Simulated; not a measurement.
Entries from a set of simulations; values are calculated unless marked as measured.

**From HSE06 to G0W0: HgS (P3_221)**

Symmetry: P3_221, No. 154, trigonal system. The conventional cell has a = 4.431 Å, b = 4.431 Å, c = 9.746 Å, α = 90.00°, β = 90.00°, γ = 120.00°. Nearest to Hg lie 2 S at 2.39 Å. Nearest to S lie 2 Hg at 2.39 Å. Farther neighbours and most contacts between anions are not listed.

* method: G0W0 on HSE06, plane waves, PAW (and 1 further level or step)
* program: unnamed code
* settings of one run: cutoff 420 eV, 6×6×2 k-mesh, default PAW, empty bands 457, screening cutoff 114 eV, screening contour deformation, QP bands (v2, c2)
* cost: 2 runs, 2.3 min in all on 1 × NVIDIA H100 80GB HBM3 (shared by 3 runs) with 3 threads of AMD EPYC 7R13 (Zen 3), shared host (the runs of this entry)
* notes: In doubt: masses and optical values from hybrid runs of this build are listed as unsure (in some of the runs), which bears on the screening that GW takes from such a start. The cell and positions are those that the Materials Project relaxed with its own functionals (PBE, PBE+U or r2SCAN), kept fixed. Limits: no spin-orbit coupling.
* HSE06 gap over mesh and listed points: 2.606 eV, from k = (0.000, 0.000, 0.300) to k = Γ
* G0W0@HSE06 gap over all 14 irreducible mesh points: 3.156 eV, from k = (0.000, 0.000, -0.500) to k = Γ
* GW settings: 6×6×2 mesh, 457 empty bands, screening to 114 eV
* known limits: finite bands, screening cutoff and k mesh; no spin-orbit coupling in G0W0; d shells not analysed

Over all 14 irreducible mesh points the G0W0 gap is 3.156 eV, from k = (0.000, 0.000, -0.500) to k = Γ. The HSE06 gap of this run on the mesh is 2.626 eV. The two states that bound the G0W0 gap lie that far apart at the start, so the correction of the gap is 3.156 − 2.626 = +0.530 eV. The valence state moves by 5.580 − 5.791 = −0.211 eV and the conduction state by 8.736 − 8.416 = +0.320 eV, on the run's own scale; how far single levels stand from their limit in bands is not shown.

[Runs of the session that timed out or met a known fault of the program may be left out.]

[Cells called generated may have been cut or substituted from an entry of the Crystallography Open Database or the Materials Project.]

[Hosts, paths, dates, database ids (printed as entryN), source tags and the programs' standing remarks are cut or masked in the printed files.]
